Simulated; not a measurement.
# HfO2 (P2_1/c):H_i (bond centre, by O), thermodynamic levels from a 96-atom cell

Charge states of H_i (bond centre, by O) in HfO2 (P2_1/c), set against the band edges. Model: a cell of 96 host atoms with 1 H put in.

Calculated with an electronic-structure code; place-levels on r2SCAN runs: charge-transition levels and formation energies with image-charge correction and potential alignment at the atomic sites; PAW set soft_1.

## Step 1: Set-up

The cell holds 97 atoms: 32 Hf, 64 O and 1 H. Cell: a = 10.229 Å, b = 10.363 Å, c = 10.593 Å, α = 90.0°, β = 99.5°, γ = 90.0°. It derives from HfO2 (space group P2_1/c). Nearest the centre at fractional (0.586, 0.657, 0.389): H97 at 0.00 Å, Hf73 at 1.02 Å, O84 at 1.02 Å, O91 at 2.17 Å, O35 at 2.24 Å, O81 at 2.27 Å, O78 at 2.57 Å, Hf88 at 2.66 Å.

The host's dielectric constants go in as inputs: principal values (4.69, 5.07, 5.10) for the electrons alone, principal values (14.94, 18.84, 20.97) with the ions, from a response run on this crystal (DFPT, PBEsol) at that run's own cell.

The cell's shortest repeat is 10.2 Å.

## Step 2: What was run first

Levels follow from differences of total energies between charge states, each relaxed by itself.

Each atom starts 0.05 Å or so off its site in a random direction. Forces are taken at one point at (¼, ¼, ¼). The cell holds 1 electron more than the neutral one, with a uniform background that keeps it neutral on the whole.

The sampling was tested on the host first: at the k-points planned (1x1x1 shifted 0.25 0.25 0.25) its energy lies 0.000 eV an atom from the dense-mesh value, under the bound of 0.02 eV set for this test; that bounds the host's error, not the defect's.

One of the inputs; charge, spin and start change from state to state.

Input file qm1.relax/input.yaml:

```yaml
crystal:
  lattice:
    - [5.1147261, 0.0, 0.00439019]
    - [0.0, 5.18131446, 0.0]
    - [-0.87521973, 0.0, 5.22383692]
  atoms:
    - { symbol: Hf, position: [0.27617736, 0.45817268, 0.70826145] }
    - { symbol: Hf, position: [0.72382264, 0.95817268, 0.79173855] }
    - { symbol: Hf, position: [0.72382264, 0.54182732, 0.29173855] }
    - { symbol: Hf, position: [0.27617736, 0.04182732, 0.20826145] }
    - { symbol: O, position: [0.44799702, 0.74237159, 0.97842199] }
    - { symbol: O, position: [0.55200298, 0.24237159, 0.52157801] }
    - { symbol: O, position: [0.55200298, 0.25762841, 0.02157801] }
    - { symbol: O, position: [0.44799702, 0.75762841, 0.47842199] }
    - { symbol: O, position: [0.06994267, 0.3334755, 0.34426316] }
    - { symbol: O, position: [0.93005733, 0.8334755, 0.15573684] }
    - { symbol: O, position: [0.93005733, 0.6665245, 0.65573684] }
    - { symbol: O, position: [0.06994267, 0.1665245, 0.84426316] }
  supercell: [2, 2, 2]
  defects:
    - { interstitial: { symbol: H, position: [0.586124, 0.656826, 0.38854] } }
total_charge: -1
basis:
  ecutwfc: 500
  xc_grid: 2
hamiltonian:
  xc: r2scan
  pseudopotentials: { kind: paw, paw: { folder: soft_1 } }
kpoints:
  mp_grid: { grid: [1, 1, 1], shift: [0.25, 0.25, 0.25] }
scf:
  occupations: { method: fixed }
  max_iter: 100
output:
  forces: true
  charged_corrections:
    epsilon: [[5.04, 0.0, 0.14], [0.0, 5.07, 0.0], [0.14, 0.0, 4.75]]
    static_epsilon: [[20.65, 0.0, 1.35], [0.0, 18.84, 0.0], [1.35, 0.0, 15.26]]
relax:
  f_tol: 0.02
  max_steps: 80
  random_displacement: { amplitude: 0.05, seed: 6818 }
checkpoint:
  write: "../qm1.relax.run"
  compress: false
  write_wavefunctions: true
  write_every: 100000
```

Run with:

```console
> dft run input.yaml --threads 6 --pin off --max-ram 37683MiB --backend cuda --events-out ev --progress --plain --runs-dir out
```

The relaxed structure is kept and the sampling changed to a 2×2×2 shifted mesh.

The run of this state that the levels use, under r2SCAN:

Input file qm1.point/input.yaml:

```yaml
crystal:
  checkpoint: "../qm1.relax.run"
  host: checkpoint
total_charge: -1
basis:
  ecutwfc: 500
  xc_grid: 2
hamiltonian:
  xc: r2scan
  pseudopotentials: { kind: paw, paw: { folder: soft_1 } }
kpoints:
  mp_grid: { grid: [2, 2, 2], shift: [0.5, 0.5, 0.5] }
scf:
  occupations: { method: fermi_dirac, width: 0.01 }
  max_iter: 100
output:
  forces: true
  eigenvalues: true
  charged_corrections:
    epsilon: [[5.04, 0.0, 0.14], [0.0, 5.07, 0.0], [0.14, 0.0, 4.75]]
    static_epsilon: [[20.65, 0.0, 1.35], [0.0, 18.84, 0.0], [1.35, 0.0, 15.26]]
    defect_position: [0.586124, 0.656826, 0.38854]
  eigenstates: { localisation: true }
  populations: true
  band_densities: [{ bands: [v1, v1] }, { bands: [c1, c1] }]
  write_density: true
  write_potential: true
  volumetric_format: npy
  elf: true
checkpoint:
  read: "../qm1.relax.run"
  write: "../qm1.point.run"
  compress: false
  write_wavefunctions: false
  write_every: 100000
```

Relaxations under r2SCAN at one point at (¼, ¼, ¼); times on 1 × NVIDIA H100 80GB HBM3 with 6 threads of AMD EPYC 7R13 (Zen 3), shared host:

| charge | moment (μB) | occupations | outcome | steps | largest displacement against the far atoms (Å) | time |
| --- | --- | --- | --- | --- | --- | --- |
| −1 | 0 | fixed | converged | 17 | 1.44 | 48 s |
| 0 | 1 | fixed | converged | 13 | 1.38 | 46 s |
| +1 | 0 | fixed | converged | 14 | 1.71 | 41 s |
| −1 | 2 | fixed | converged | 21 | 1.53 | 77 s |

Single points under r2SCAN at a 2×2×2 shifted mesh; times on 1 × NVIDIA H100 80GB HBM3 with 6 threads of AMD EPYC 7R13 (Zen 3), shared host:

```csv
charge,moment (μB),occupations,outcome,time
−1,0,fermi-dirac,converged,22 s
0,1,fermi-dirac,converged,42 s
+1,0,fermi-dirac,converged,18 s
−1,2,fermi-dirac,converged,43 s
```

Distances (Å) from H97 to the nearest atoms after relaxation with r2SCAN:

```csv
charge,moment (μB),1.,2.,3.,4.,5.,6.
−1,0,O 0.98,O 2.05,O 2.21,Hf 2.37,Hf 2.39,O 2.41
−1,2,O 0.97,O 2.10,O 2.15,O 2.31,Hf 2.43,Hf 2.44
0,1,O 1.03,Hf 2.24,O 2.30,O 2.43,O 2.50,Hf 2.53
+1,0,O 0.98,O 1.94,O 2.28,Hf 2.36,O 2.50,Hf 2.62
```

## Step 3: place-levels, r2SCAN

A charged cell interacts with its images and the background, and its potential has another zero than the host's. place-levels removes the first by a point-charge model, screened by the static dielectric constant since the ions have relaxed around the charge, and the second by comparing potentials at atoms far from the defect.

The host is a run of the defect-free crystal in the same cutoffs, grids and k-points, so that basis and sampling errors cancel in part in the differences. Its band edges come from a run of the primitive cell that searches the zone for them. The host is run in a cell of 24 atoms on a matching mesh. Chemical potentials are energies per atom of H (H2 molecule), run with the same functional and cutoff.

Input file levels.point.yaml:

```yaml
host:
  run: host.point.run
  levels_from: { run: edges.point.run }
states: [qm1.point.run, q0_M1.point.run, qp1.point.run, qm1_M2.point.run]
geometry_from:
  qm1.point.run: qm1.relax.run
  q0_M1.point.run: q0_M1.relax.run
  qp1.point.run: qp1.relax.run
  qm1_M2.point.run: qm1_M2.relax.run
  host.point.run: host.relax.run
chemical_potentials:
  H:
    energy: -15.945394
    dataset: "<sha256 of the dataset>"
epsilon:
  - [5.04, 0.0, 0.14]
  - [0.0, 5.07, 0.0]
  - [0.14, 0.0, 4.75]
static_epsilon:
  - [20.65, 0.0, 1.35]
  - [0.0, 18.84, 0.0]
  - [1.35, 0.0, 15.26]
vertical:
  - { from: qm1.point.run, to: qm1.point_neutral.run }
  - { from: qp1.point.run, to: qp1.point_neutral.run }
  - { from: qm1_M2.point.run, to: qm1_M2.point_neutral.run }
```

Run with:

```console
> dft place-levels levels.point.yaml -- --threads 6 --pin off --max-ram 37683MiB
```

Numbers of over 12 decimals in the logs are rounded to 6 here.

What it wrote:

```text
[... repeated set-up lines and file paths are left out, and long positions are rounded to six places ...]
(+1/0) 4.599 eV above the valence edge, in the conduction band
(0/-1) 4.737 eV above the valence edge (+4.838 eV without the band-filling correction), in the conduction band
formation energy of charge +1: -1.842 eV with the Fermi level at the valence edge
formation energy of charge 0: +2.757 eV with the Fermi level at the valence edge
formation energy of charge -1: +7.494 eV with the Fermi level at the valence edge
vertical -1 to 0: no energy, since no alignment is typed
  the change from vertical[0].from (qm1.point.run) to vertical[0].to (qm1.point_neutral.run): by its potential at epsilon [[5.04, 0, 0.14], [0, 5.07, 0], [0.14, 0, 4.75]] it stands at 0.976 0.609 0.355, with an rms radius of about 6.8 Å (4.7 4.1 2.6 Å across [...]
vertical +1 to 0: no energy, since no alignment is typed
  the change from vertical[1].from (qp1.point.run) to vertical[1].to (qp1.point_neutral.run): by its potential at epsilon [[5.04, 0, 0.14], [0, 5.07, 0], [0.14, 0, 4.75]] it stands at 0.261 0.477 0.336, with an rms radius of about 6.8 Å (4.8 3.7 2.9 Å across [...]
vertical -1 to 0: no energy, since no alignment is typed
  the change from vertical[2].from (qm1_M2.point.run) to vertical[2].to (qm1_M2.point_neutral.run): by its potential at epsilon [[5.04, 0, 0.14], [0, 5.07, 0], [0.14, 0, 4.75]] it stands at 0.575 0.206 0.821, with an rms radius of about 6.3 Å (4.0 3.9 2.8 Å [...]
  edges by r2scan of host.levels_from (edges.point.run), its mesh sampled to repeats of 30.69 Å (the valence edge +0.092 eV and the conduction edge -0.106 eV from those of the host's own run), gap 4.596 eV; the host is sampled to repeats of 26.92 Å
  the defect's cells are sampled to repeats of 26.92 Å, like sampling
  charge +1: -540099.4598 eV with its correction of +0.116 eV, at epsilon [[20.65, 0, 1.35], [0, 18.84, 0], [1.35, 0, 15.26]], aligned at sites: +0.0074 eV, mean over 46 atomic sites at or beyond 5.11 Å from the defect at [0.5861, 0.6568, 0.3885], with [...]
  charge 0: +0.000 eV for its dipole among its images, +0.000 omitted
  charge -1: -540064.8360 eV with its correction of +0.013 eV, at epsilon [[20.65, 0, 1.35], [0, 18.84, 0], [1.35, 0, 15.26]], aligned at sites: +0.0956 eV, mean over 46 atomic sites at or beyond 5.11 Å from the defect at [0.5861, 0.6568, 0.3885], with [...]
  charge -1: states[3] (qm1_M2.point.run) stands 0.013 eV higher, with a moment of 2.00 μB against 0.00
  states[3] (qm1_M2.point.run): levels filled in part (TS 0.002 eV): its energy is of no whole electron's
  of states[2] (qp1.point.run): it parts from the run at its places by a charge that spreads by about 4.8 Å along one vector (1.7 Å or more is wide), by its potential at epsilon [[5.04, 0, 0.14], [0, 5.07, 0], [0.14, 0, 4.75]], taken for that of held ions [...]
  of states[1] (q0_M1.point.run): stability_check_not_made
  of states[0] (qm1.point.run): it parts from the run at its places by a charge that spreads by about 4.7 Å along one vector (1.7 Å or more is wide), by its potential at epsilon [[5.04, 0, 0.14], [0, 5.07, 0], [0.14, 0, 4.75]], taken for that of held ions [...]
  of states[3] (qm1_M2.point.run): it parts from the run at its places by a charge that spreads by about 4 Å along one vector (1.7 Å or more is wide), by its potential at epsilon [[5.04, 0, 0.14], [0, 5.07, 0], [0.14, 0, 4.75]], taken for that of held ions [...]
  of vertical[0].from (qm1.point.run): its displacements don't fall off away from the defect: farther atoms stand 0.018 Å off the host's places. [...]
  of vertical[0].to (qm1.point_neutral.run): its displacements don't fall off away from the defect: farther atoms stand 0.018 Å off the host's places. [...]
  of vertical[1].from (qp1.point.run): its displacements don't fall off away from the defect: farther atoms stand 0.013 Å off the host's places. [...]
  vertical[1].to (qp1.point_neutral.run): levels filled in part (TS 0.002 eV): its energy is of no whole electron's
  of vertical[1].to (qp1.point_neutral.run): its displacements don't fall off away from the defect: farther atoms stand 0.013 Å off the host's places. [...]
  vertical[2].from (qm1_M2.point.run): levels filled in part (TS 0.002 eV): its energy is of no whole electron's
  of vertical[2].from (qm1_M2.point.run): its displacements don't fall off away from the defect: farther atoms stand 0.016 Å off the host's places. [...]
  of vertical[2].to (qm1_M2.point_neutral.run): its displacements don't fall off away from the defect: farther atoms stand 0.016 Å off the host's places. [...]
```

It took 0.63 s on 6 threads of AMD EPYC 7R13 (Zen 3), shared host.

Under r2SCAN the gap is 4.60 eV, (+1/0) 4.60, (0/−1) 4.74 (outside the gap) (with band filling) eV.

Levels between the charges placed, in eV above the valence top:

```
        gap (eV)  (+1/0)  (0/−1)
r2SCAN      4.60    4.60    4.74
```

Corrections by state:

```
charge  moment (μB)  image terms and alignment (eV)  band filling (eV)                                  ε used  over the lowest of its charge, as the program ranks them, band filling apart (eV)
    +1          0.0                           0.116                  -  principal values (14.94, 18.84, 20.97)                                                                              0.000
     0          1.0                           0.000                  -                                       -                                                                              0.000
    −1          0.0                           0.013             -0.100  principal values (14.94, 18.84, 20.97)                                                                              0.000
    −1          2.0                           0.023                  -  principal values (14.94, 18.84, 20.97)                                                                              0.013
```

The charged structures listed were also run neutral, and place-levels reads from each pair, by the potential or the spins, how wide the charge is by which they differ; that can be the carrier of either run.

```csv
charge,rms radius (Å),spread where it is widest against the cell (Å),wide from (Å),reading
+1,6.8,4.82,1.75,wide
−1,6.8,4.75,1.75,wide
```

The neutral runs of these pairs need not share the spin of the lowest neutral state, and very wide values only mean spread over the cell.

From the program's caveats on the states, each cut to its opening words:

- charge +1: it parts from the run at its places by a charge that spreads by about 4.8 Å along one vector (1.7 Å or more is wide), by its potential at epsilon [[5.04, 0, [...]
- charge +1: its displacements don't fall off away from the defect: farther atoms stand 0.013 Å off the host's places
- charge 0 (1 μB), −1 (2 μB): flagged: stability check not made
- charge −1: it parts from the run at its places by a charge that spreads by about 4.7 Å along one vector (1.7 Å or more is wide), by its potential at epsilon [[5.04, 0, [...]
- charge −1: a band-filling correction moves a carrier to the host's band edge, which changes its energy by -0.100 eV
- charge −1: the host's ions (past the first shell or, of a walk that freed a part, those that it held) aren't shown at rest: they stand up to 0.170 Å off their sites, 0.56 [...]
- charge −1: its displacements don't fall off away from the defect: farther atoms stand 0.018 Å off the host's places
- charge −1 (2 μB): it parts from the run at its places by a charge that spreads by about 4 Å along one vector (1.7 Å or more is wide), by its potential at epsilon [[5.04, 0, [...]
- charge −1 (2 μB): its displacements don't fall off away from the defect: farther atoms stand 0.016 Å off the host's places
- charge −1 (2 μB): its moments are held at its close (magnetization.spin_locking), by a field of 0.037 eV a Bohr magneton, and its energy and levels are of the state that this [...]

The host's formation energy from the elements is -3.796 eV per atom; it sets how far the chemical potentials can move.

Formation energies (eV), Hf-rich (Δμ(Hf) = 0.00 eV, Δμ(O) = -5.69 eV, Δμ(H) = 0.00 eV):

```csv
charge,Fermi level at the valence top,at the conduction bottom
+1,-1.84,2.75
0,2.76,2.76
−1,7.49,2.90
```

Formation energies (eV), O-rich (Δμ(O) = 0.00 eV, Δμ(Hf) = -11.39 eV, Δμ(H) = 0.00 eV):

```csv
charge,Fermi level at the valence top,at the conduction bottom
+1,-1.84,2.75
0,2.76,2.76
−1,7.49,2.90
```

(Part 1 of 2 ends here.)

[Logs are printed without paths, hosts, clocks, repeated set-up lines and the standing remarks that a program may print on its own settings, such as how far it seeks lower states.]

[Hosts, paths, dates, database ids (printed as entryN), source tags and the programs' standing remarks are cut or masked in the printed files.]

[Where a table of states has a column of steps, it counts the stored structures, which are thinned; the runs took as many ionic steps or more.]

[A defect's name tells the site on which it was built; relaxed atoms can leave that site.]

[For some hosts the program warned that the k-mesh of the response run may be too coarse for force constants and the static dielectric constant; such warnings are not shown here.]
